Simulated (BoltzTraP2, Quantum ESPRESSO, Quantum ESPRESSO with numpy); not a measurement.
# Strain and the band edges of AlAs, part 2 of 2

What does a small strain do to the gap and valleys of AlAs?

Quantum ESPRESSO 7.5; DFT PBE, scalar-relativistic, plane waves, PseudoDojo norm-conserving pseudopotentials.

So far. Step 6 (Ground state of the strained cell: uniform, -1 %): The run ends at a pressure of 5.09 GPa. Step 8 (Ground state of the strained cell: along z, +1 %): The run ends at a pressure of 1.82 GPa.

**10. Ground state of the strained cell: along z, -1 %**

The opposite sign, so that central differences cancel the even orders.

The cell differs from the one that the last finished run ended in (a 4.023 → 3.983 Å, b 4.023 → 3.983 Å, α 60.2 → 59.8°, β 60.2 → 59.8°, γ 59.7 → 60.3°).

Contents of scf.in:

```
&CONTROL
  calculation = 'scf'
  prefix      = 'x'
  outdir      = './tmp'
  pseudo_dir  = './pseudo'
  tprnfor     = .true.
  tstress     = .true.
/
&SYSTEM
  ibrav       = 0
  nat         = 2
  ntyp        = 2
  ecutwfc     = 84.0
  occupations = 'fixed'
  nbnd        = 11
/
&ELECTRONS
  conv_thr         = 1.0d-10
  mixing_beta      = 0.7
  electron_maxstep = 100
/
ATOMIC_SPECIES
 Al     26.9815  Al.upf
 As     74.9216  As.upf
CELL_PARAMETERS angstrom
     0.000000000    2.830400000    2.802096000
     2.830400000    0.000000000    2.802096000
     2.830400000    2.830400000    0.000000000
ATOMIC_POSITIONS crystal
 Al     0.000000000   0.000000000   0.000000000
 As     0.750000000   0.750000000   0.750000000
K_POINTS automatic
 6 6 6 0 0 0
```

Launch:

```sh
> OMP_NUM_THREADS=1 mpirun -n 8 pw.x -nk 8 -in scf.in > scf.out
```

Output:

```text
[banner, memory and clock lines left out]
Program PWSCF v.7.5

     Message from routine setup:
     using ibrav=0 with symmetry is DISCOURAGED, use correct ibrav instead

     G-vector sticks info

     bravais-lattice index     =            0
     lattice parameter (alat)  =       7.5265  a.u.
     unit-cell volume          =     302.9739 (a.u.)^3
     number of atoms/cell      =            2
     number of atomic types    =            2
     number of electrons       =        18.00
[...]
atom    2 type  2   force =     0.00000000   -0.00000000    0.00000000

     Total force =     0.000000     Total SCF correction =     0.000000

     Computing stress (Cartesian axis) and pressure

          total   stress  (Ry/bohr**3)                   (kbar)     P=       33.82
   0.00021782  -0.00000000  -0.00000000           32.04       -0.00       -0.00
  -0.00000000   0.00021782   0.00000000           -0.00       32.04        0.00
  -0.00000000   0.00000000   0.00025405           -0.00        0.00       37.37

     XML data file, charge density, pseudopotentials, collected wavefunctions
[key lines of the parts left out:]
!    total energy              =    -216.83823934 Ry
convergence has been achieved in   9 iterations
```

Wall time 13 s (8 MPI ranks of Arm Neoverse N1, shared host); peak memory 0.28 GiB; 86 s of CPU time.

The run ends at a pressure of 3.38 GPa.

**11. Strained cell: along z, -1 %**

Contents of bands.in:

```
&CONTROL
  verbosity = 'high'
  calculation = 'bands'
  prefix      = 'x'
  outdir      = './tmp'
  pseudo_dir  = './pseudo'
/
&SYSTEM
  nbnd = 17
  ibrav       = 0
  nat         = 2
  ntyp        = 2
  ecutwfc     = 84.0
  occupations = 'fixed'
/
&ELECTRONS
  diago_full_acc = .true.
  diago_thr_init = 1.0d-9
  conv_thr         = 1.0d-10
  mixing_beta      = 0.7
  electron_maxstep = 100
/
ATOMIC_SPECIES
 Al     26.9815  Al.upf
 As     74.9216  As.upf
CELL_PARAMETERS angstrom
     0.000000000    2.830400000    2.802096000
     2.830400000    0.000000000    2.802096000
     2.830400000    2.830400000    0.000000000
ATOMIC_POSITIONS crystal
 Al     0.000000000   0.000000000   0.000000000
 As     0.750000000   0.750000000   0.750000000
K_POINTS crystal
 5
   0.000000000  0.500000000  0.500000000 1
   0.500000000  0.000000000  0.500000000 1
   0.500000000  0.500000000  0.000000000 1
   0.000000000  0.000000000  0.000000000 1
   0.000000000  0.000000000  0.000000000 1
```

Launch:

```sh
> OMP_NUM_THREADS=1 mpirun -n 8 pw.x -nk 8 -in bands.in > bands.out
```

Output:

```text
[banner, memory and clock lines left out]
Program PWSCF v.7.5

     Atomic positions and unit cell read from directory:
     ./tmp/x.save/

     Message from routine setup:
     using ibrav=0 with symmetry is DISCOURAGED, use correct ibrav instead

     Message from routine divide_et_impera:
     suboptimal parallelization: some nodes have no k-points

     G-vector sticks info

     bravais-lattice index     =            0
     lattice parameter (alat)  =       7.5265  a.u.
     unit-cell volume          =     302.9739 (a.u.)^3
     number of atoms/cell      =            2
[...]
k = 0.0000 0.7036 0.0000 (  3948 PWs)   bands (ev):

   -27.8377 -27.8370 -27.8349 -27.8274 -27.8240  -3.3216   1.1348   4.4451
[...]
19.7640

          k = 0.0000 0.0000 0.7107 (  3960 PWs)   bands (ev):

[...]
19.7105

          k = 0.0000 0.0000 0.0000 (  3863 PWs)   bands (ev):

[...]
18.0266

     [... levels at further points cut ...]
          k = 0.0000 0.0000 0.0000 (  3863 PWs)   bands (ev):

   -27.8389 -27.8369 -27.8369 -27.8271 -27.8246  -5.3091   6.6012   6.6012
     6.6501   8.7411  10.9177  10.9338  10.9338  15.5641  15.5894  15.7729
    18.0266

     XML data file, pseudopotentials, collected wavefunctions
```

The job ended after 5 s (8 MPI ranks; peak memory 0.28 GiB; 27 s of CPU time).

From the highest filled level of the list; bands 1 to 9 are filled. Levels at the listed points:

| k1 | k2 | k3 | band 7 (eV) | band 8 (eV) | band 9 (eV) | band 10 (eV) | band 11 (eV) | band 12 (eV) |
| --- | --- | --- | --- | --- | --- | --- | --- | --- |
| 0 | 0.5 | 0.5 | -5.515 | -2.205 | -2.205 | 1.403 | 2.3 | 10.28 |
| 0.5 | 0 | 0.5 | -5.515 | -2.205 | -2.205 | 1.403 | 2.3 | 10.28 |
| 0.5 | 0.5 | 0 | -5.45 | -2.273 | -2.273 | 1.353 | 2.206 | 10.36 |
| 0 | 0 | 0 | -0.0489 | -0.0489 | 0 | 2.091 | 4.268 | 4.284 |
| 0 | 0 | 0 | -0.0489 | -0.0489 | 0 | 2.091 | 4.268 | 4.284 |

**12. Ground state of the strained cell: shear along [111], +1 %**

A shear along [111] gives the trigonal potential and C44. The ions follow it, since the sublattices can shift against each other.

The cell differs from the one that the last finished run ended in (a 3.983 → 4.043 Å, b 3.983 → 4.043 Å, c 4.003 → 4.043 Å, α 59.8 → 58.7°, β 59.8 → 58.7°, γ 60.3 → 58.7°).

Contents of relax.in:

```
&CONTROL
  calculation   = 'relax'
  prefix        = 'x'
  outdir        = './tmp'
  pseudo_dir    = './pseudo'
  tprnfor       = .true.
  tstress       = .true.
  forc_conv_thr = 2.0d-05
  etot_conv_thr = 1.0d-07
  nstep         = 40
/
&SYSTEM
  ibrav       = 0
  nat         = 2
  ntyp        = 2
  ecutwfc     = 84.0
  occupations = 'fixed'
  nbnd        = 11
/
&ELECTRONS
  conv_thr         = 1.0d-10
  mixing_beta      = 0.7
  electron_maxstep = 100
/
&IONS
/
ATOMIC_SPECIES
 Al     26.9815  Al.upf
 As     74.9216  As.upf
CELL_PARAMETERS angstrom
     0.056608000    2.858704000    2.858704000
     2.858704000    0.056608000    2.858704000
     2.858704000    2.858704000    0.056608000
ATOMIC_POSITIONS crystal
 Al     0.000000000   0.000000000   0.000000000
 As     0.750000000   0.750000000   0.750000000
K_POINTS automatic
 6 6 6 0 0 0
```

Launch:

```sh
> OMP_NUM_THREADS=1 mpirun -n 8 pw.x -nk 8 -in relax.in > relax.out
```

Output:

```text
[banner, memory and clock lines left out]
Program PWSCF v.7.5

     Message from routine setup:
     using ibrav=0 with symmetry is DISCOURAGED, use correct ibrav instead

     G-vector sticks info

     bravais-lattice index     =            0
     lattice parameter (alat)  =       7.6406  a.u.
     unit-cell volume          =     305.9431 (a.u.)^3
     number of atoms/cell      =            2
     number of atomic types    =            2
     number of electrons       =        18.00
[...]
Gradient error          =      4.5E-06 Ry/Bohr

     bfgs converged in   5 scf cycles and   4 bfgs steps
     (criteria: energy <  1.0E-07 Ry, force <  2.0E-05 Ry/Bohr)

     End of BFGS Geometry Optimization

     Final energy             =    -216.8382090539 Ry

     File ./tmp/x.bfgs deleted, as requested
Begin final coordinates

ATOMIC_POSITIONS (crystal)
Al              -0.0014756664       -0.0014756664       -0.0014756664
As               0.7514756664        0.7514756664        0.7514756664
End final coordinates

     XML data file, charge density, pseudopotentials, collected wavefunctions
[key lines of the parts left out:]
!    total energy              =    -216.83820905 Ry
convergence has been achieved in   3 iterations
```

Run time: 42 s. Hardware: 8 MPI ranks; peak memory 0.28 GiB.

The relaxation ends 2.0 meV an atom lower, with a largest force of 2.0e-4 eV/Å.

**13. Strained cell: shear along [111], +1 %**

Contents of bands.in:

```
&CONTROL
  verbosity = 'high'
  calculation   = 'bands'
  prefix        = 'x'
  outdir        = './tmp'
  pseudo_dir    = './pseudo'
/
&SYSTEM
  nbnd = 17
  ibrav       = 0
  nat         = 2
  ntyp        = 2
  ecutwfc     = 84.0
  occupations = 'fixed'
/
&ELECTRONS
  diago_full_acc = .true.
  diago_thr_init = 1.0d-9
  conv_thr         = 1.0d-10
  mixing_beta      = 0.7
  electron_maxstep = 100
/
ATOMIC_SPECIES
 Al     26.9815  Al.upf
 As     74.9216  As.upf
CELL_PARAMETERS angstrom
     0.056608000    2.858704000    2.858704000
     2.858704000    0.056608000    2.858704000
     2.858704000    2.858704000    0.056608000
ATOMIC_POSITIONS crystal
 Al    -0.001475666  -0.001475666  -0.001475666
 As     0.751475666   0.751475666   0.751475666
K_POINTS crystal
 5
   0.000000000  0.500000000  0.500000000 1
   0.500000000  0.000000000  0.500000000 1
   0.500000000  0.500000000  0.000000000 1
   0.000000000  0.000000000  0.000000000 1
   0.000000000  0.000000000  0.000000000 1
```

Launch:

```sh
> OMP_NUM_THREADS=1 mpirun -n 8 pw.x -nk 8 -in bands.in > bands.out
```

Output:

```text
[banner, memory and clock lines left out]
Program PWSCF v.7.5

     Atomic positions and unit cell read from directory:
     ./tmp/x.save/

     Message from routine setup:
     using ibrav=0 with symmetry is DISCOURAGED, use correct ibrav instead

     Message from routine divide_et_impera:
     suboptimal parallelization: some nodes have no k-points

     G-vector sticks info

     bravais-lattice index     =            0
     lattice parameter (alat)  =       7.6406  a.u.
     unit-cell volume          =     305.9431 (a.u.)^3
     number of atoms/cell      =            2
[...]
k =-0.0071 0.7144-0.0071 (  3988 PWs)   bands (ev):

   -27.9467 -27.9415 -27.9401 -27.9297 -27.9281  -3.3932   1.0849   4.2231
[...]
19.6337

          k =-0.0071-0.0071 0.7144 (  3988 PWs)   bands (ev):

[...]
19.6337

          k = 0.0000 0.0000 0.0000 (  3931 PWs)   bands (ev):

[...]
17.9600

     [... levels at further points cut ...]
          k = 0.0000 0.0000 0.0000 (  3931 PWs)   bands (ev):

   -27.9476 -27.9416 -27.9416 -27.9293 -27.9293  -5.3611   6.3337   6.6009
     6.6009   8.5113  10.6318  10.9193  10.9193  15.4120  15.5596  15.5596
    17.9600

     XML data file, pseudopotentials, collected wavefunctions
```

The job ended after 4 s (8 MPI ranks; peak memory 0.28 GiB).

From the highest filled level of the list; bands 1 to 9 are filled. Levels at the listed points:

| k1 | k2 | k3 | band 7 (eV) | band 8 (eV) | band 9 (eV) | band 10 (eV) | band 11 (eV) | band 12 (eV) |
| --- | --- | --- | --- | --- | --- | --- | --- | --- |
| 0 | 0.5 | 0.5 | -5.516 | -2.378 | -2.144 | 1.32 | 2.235 | 10.17 |
| 0.5 | 0 | 0.5 | -5.516 | -2.378 | -2.144 | 1.32 | 2.235 | 10.17 |
| 0.5 | 0.5 | 0 | -5.516 | -2.378 | -2.144 | 1.32 | 2.235 | 10.17 |
| 0 | 0 | 0 | -0.2671 | 0 | 0 | 1.911 | 4.031 | 4.318 |
| 0 | 0 | 0 | -0.2671 | 0 | 0 | 1.911 | 4.031 | 4.318 |

**14. Ground state of the strained cell: shear along [111], -1 %**

The opposite sign, so that central differences cancel the even orders.

The cell differs from the one that the last finished run ended in (a 4.043 → 3.963 Å, b 4.043 → 3.963 Å, c 4.043 → 3.963 Å, α 58.7 → 61.3°, β 58.7 → 61.3°, γ 58.7 → 61.3°).

Edit relax.in of step 12 so:

```diff
@@ -30,5 +30,5 @@
 CELL_PARAMETERS angstrom
-     0.056608000    2.858704000    2.858704000
-     2.858704000    0.056608000    2.858704000
-     2.858704000    2.858704000    0.056608000
+    -0.056608000    2.802096000    2.802096000
+     2.802096000   -0.056608000    2.802096000
+     2.802096000    2.802096000   -0.056608000
 ATOMIC_POSITIONS crystal
```

Launch:

```sh
> OMP_NUM_THREADS=1 mpirun -n 8 pw.x -nk 8 -in relax.in > relax.out
```

Output:

```text
[banner, memory and clock lines left out]
Program PWSCF v.7.5

     Message from routine setup:
     using ibrav=0 with symmetry is DISCOURAGED, use correct ibrav instead

     G-vector sticks info

     bravais-lattice index     =            0
     lattice parameter (alat)  =       7.4893  a.u.
     unit-cell volume          =     305.9418 (a.u.)^3
     number of atoms/cell      =            2
     number of atomic types    =            2
     number of electrons       =        18.00
[...]
Gradient error          =      8.6E-06 Ry/Bohr

     bfgs converged in   5 scf cycles and   4 bfgs steps
     (criteria: energy <  1.0E-07 Ry, force <  2.0E-05 Ry/Bohr)

     End of BFGS Geometry Optimization

     Final energy             =    -216.8382173414 Ry

     File ./tmp/x.bfgs deleted, as requested
Begin final coordinates

ATOMIC_POSITIONS (crystal)
Al               0.0016400797        0.0016400797        0.0016400797
As               0.7483599203        0.7483599203        0.7483599203
End final coordinates

     XML data file, charge density, pseudopotentials, collected wavefunctions
[key lines of the parts left out:]
!    total energy              =    -216.83821734 Ry
convergence has been achieved in   4 iterations
```

It took 40 s on 8 MPI ranks; peak memory 0.28 GiB; 4.6 min of CPU time.

The relaxation ends 2.5 meV an atom lower, with a largest force of 3.8e-4 eV/Å.

**15. Strained cell: shear along [111], -1 %**

Edit bands.in of step 13 so:

```diff
@@ -26,8 +26,8 @@
 CELL_PARAMETERS angstrom
-     0.056608000    2.858704000    2.858704000
-     2.858704000    0.056608000    2.858704000
-     2.858704000    2.858704000    0.056608000
+    -0.056608000    2.802096000    2.802096000
+     2.802096000   -0.056608000    2.802096000
+     2.802096000    2.802096000   -0.056608000
 ATOMIC_POSITIONS crystal
- Al    -0.001475666  -0.001475666  -0.001475666
- As     0.751475666   0.751475666   0.751475666
+ Al     0.001640080   0.001640080   0.001640080
+ As     0.748359920   0.748359920   0.748359920
 K_POINTS crystal
```

Launch:

```sh
> OMP_NUM_THREADS=1 mpirun -n 8 pw.x -nk 8 -in bands.in > bands.out
```

Output:

```text
[banner, memory and clock lines left out]
Program PWSCF v.7.5

     Atomic positions and unit cell read from directory:
     ./tmp/x.save/

     Message from routine setup:
     using ibrav=0 with symmetry is DISCOURAGED, use correct ibrav instead

     Message from routine divide_et_impera:
     suboptimal parallelization: some nodes have no k-points

     G-vector sticks info

     bravais-lattice index     =            0
     lattice parameter (alat)  =       7.4893  a.u.
     unit-cell volume          =     305.9418 (a.u.)^3
     number of atoms/cell      =            2
[...]
k = 0.0071 0.7002 0.0071 (  3992 PWs)   bands (ev):

   -27.9462 -27.9444 -27.9362 -27.9302 -27.9287  -3.3931   1.0851   4.2196
[...]
19.6299

          k = 0.0071 0.0071 0.7002 (  3992 PWs)   bands (ev):

[...]
19.6299

          k = 0.0000 0.0000 0.0000 (  3989 PWs)   bands (ev):

[...]
17.9655

     [... levels at further points cut ...]
          k = 0.0000 0.0000 0.0000 (  3989 PWs)   bands (ev):

   -27.9461 -27.9461 -27.9372 -27.9298 -27.9298  -5.3609   6.4280   6.4280
     6.6790   8.5193  10.6954  10.6954  11.0722  15.4126  15.5598  15.5598
    17.9655

     XML data file, pseudopotentials, collected wavefunctions
```

The job ended after 4.6 s (8 MPI ranks; peak memory 0.28 GiB; 27 s of CPU time).

From the highest filled level of the list; bands 1 to 9 are filled. Levels at the listed points:

| k1 | k2 | k3 | band 7 (eV) | band 8 (eV) | band 9 (eV) | band 10 (eV) | band 11 (eV) | band 12 (eV) |
| --- | --- | --- | --- | --- | --- | --- | --- | --- |
| 0 | 0.5 | 0.5 | -5.594 | -2.459 | -2.218 | 1.24 | 2.158 | 10.05 |
| 0.5 | 0 | 0.5 | -5.594 | -2.459 | -2.218 | 1.24 | 2.158 | 10.05 |
| 0.5 | 0.5 | 0 | -5.594 | -2.459 | -2.218 | 1.24 | 2.158 | 10.05 |
| 0 | 0 | 0 | -0.251 | -0.251 | 0 | 1.84 | 4.016 | 4.016 |
| 0 | 0 | 0 | -0.251 | -0.251 | 0 | 1.84 | 4.016 | 4.016 |

**16. Deformation potentials**

Levels of different cells share no zero. Differences between bands need none; single edges are taken against the potential at the nuclei and a deep semicore band.

This step: DFT PBE, scalar-relativistic, plane waves, PseudoDojo norm-conserving pseudopotentials (Quantum ESPRESSO with numpy post-processing).

Numbers from this step:

| Property | Result |
| --- | --- |
| bulk modulus | 78.4 GPa |
| conduction volume potential | 1.561 eV, from the deepest semicore band |
| valence volume potential | -0.176 eV, from the deepest semicore band |
| C11 | 114.6 GPa |
| C12 | 60 GPa |
| C44 | 53.5 GPa |
| shear deformation potential b | -1.642 eV (Bir-Pikus, valence band at Γ) |
| shear deformation potential d | -4.986 eV (Bir-Pikus, valence band at Γ) |
| Ξu of the X valleys | 4.89 eV, Herring-Vogt Xi_u of that conduction valley |
| effective acoustic potentials | 3.82, 6.91 eV, electrons and holes, as the scattering model takes them: the volume part, with a shear part where a uniaxial potential or b and d were obtained; below cubic symmetry the r.m.s. over the strain directions that were run, each counted once |
| volume deformation potential of the gap | 1.737 eV, dE_gap/dlnV |
| pressure coefficient of the gap | -22.1 meV/GPa |

Central differences at +-0.01; hydro per unit volume strain; trig: xy = yz = xz; mean over a degenerate set; potential at the nuclei: smooth potential under a Gaussian of 0.2 Å, mean over atoms; neither reference gives absolute potentials. Deformation, by row:

| strain | band | point | kx (Å⁻¹) | ky (Å⁻¹) | kz (Å⁻¹) | dE/d(strain), from the electrostatic potential at the nuclei (eV) | the same from the deepest semicore band (eV) | lowest branch less the mean (eV) | highest branch less the mean (eV) |
| --- | --- | --- | --- | --- | --- | --- | --- | --- | --- |
| hydro | conduction | X | -1.11 | 0 | 0 | 2.431 | 1.561 | - | - |
| hydro | conduction | Γ | 0 | 0 | 0 | -7.185 | -8.055 | - | - |
| hydro | valence | Γ | 0 | 0 | 0 | 0.694 | -0.176 | 0 | 0 |
| zz | conduction | X | -1.11 | 0 | 0 | 0.801 | -0.084 | - | - |
| zz | conduction | X | 0 | 0 | -1.11 | 5.691 | 4.806 | - | - |
| zz | conduction | Γ | 0 | 0 | 0 | -7.185 | -8.069 | - | - |
| zz | valence | Γ | 0 | 0 | 0 | 0.695 | -0.189 | -3.283 | 1.642 |
| trig | conduction | X | -1.11 | 0 | 0 | 0.068 | 0.111 | - | - |
| trig | conduction | Γ | 0 | 0 | 0 | -0.393 | -0.35 | - | - |
| trig | valence | Γ | 0 | 0 | 0 | 0.012 | 0.055 | -17.27 | 8.636 |

One per cent more volume, by uniform scaling, moves the gap of 1.44 eV by +17 meV.

**17. Summary of results**

```
bulk modulus                            : 78.4 GPa
conduction volume potential             : 1.561 eV, from the deepest semicore band
valence volume potential                : -0.176 eV, from the deepest semicore band
C11                                     : 114.6 GPa
C12                                     : 60 GPa
C44                                     : 53.5 GPa
shear deformation potential b           : -1.642 eV (Bir-Pikus, valence band at Γ)
shear deformation potential d           : -4.986 eV (Bir-Pikus, valence band at Γ)
Ξu of the X valleys                     : 4.89 eV, Herring-Vogt Xi_u of that conduction valley
effective acoustic potentials           : 3.82, 6.91 eV, electrons and holes, as the scattering model takes them: the volume part, with a shear part where a uniaxial potential or b and d were obtained; below cubic symmetry the r.m.s. over the strain directions that were run, each counted once
volume deformation potential of the gap : 1.737 eV, dE_gap/dlnV
pressure coefficient of the gap         : -22.1 meV/GPa
```

**Reading.** The gap changes by 1.74 eV per unit of uniform volume strain, and by -22 meV per GPa of hydrostatic pressure. Uniform shrinking of the cell narrows the gap. A stretch along a cube axis splits the equivalent conduction valleys, which repopulates them and changes the conductivity mass. Differences between bands need no reference. Shifts of a single edge depend on the reference, and neither one used here is absolute. Spin–orbit coupling is left out, which can shift and split bands of the heavier elements.

[Launcher and loader lines and one remark on files are left out of these logs.]

[Logs are printed without paths, hosts, clocks, repeated set-up lines and the standing remarks that a program may print on its own settings, such as how far it seeks lower states.]

[Hosts, paths, dates, database ids (printed as entryN), source tags and the programs' standing remarks are cut or masked in the printed files.]
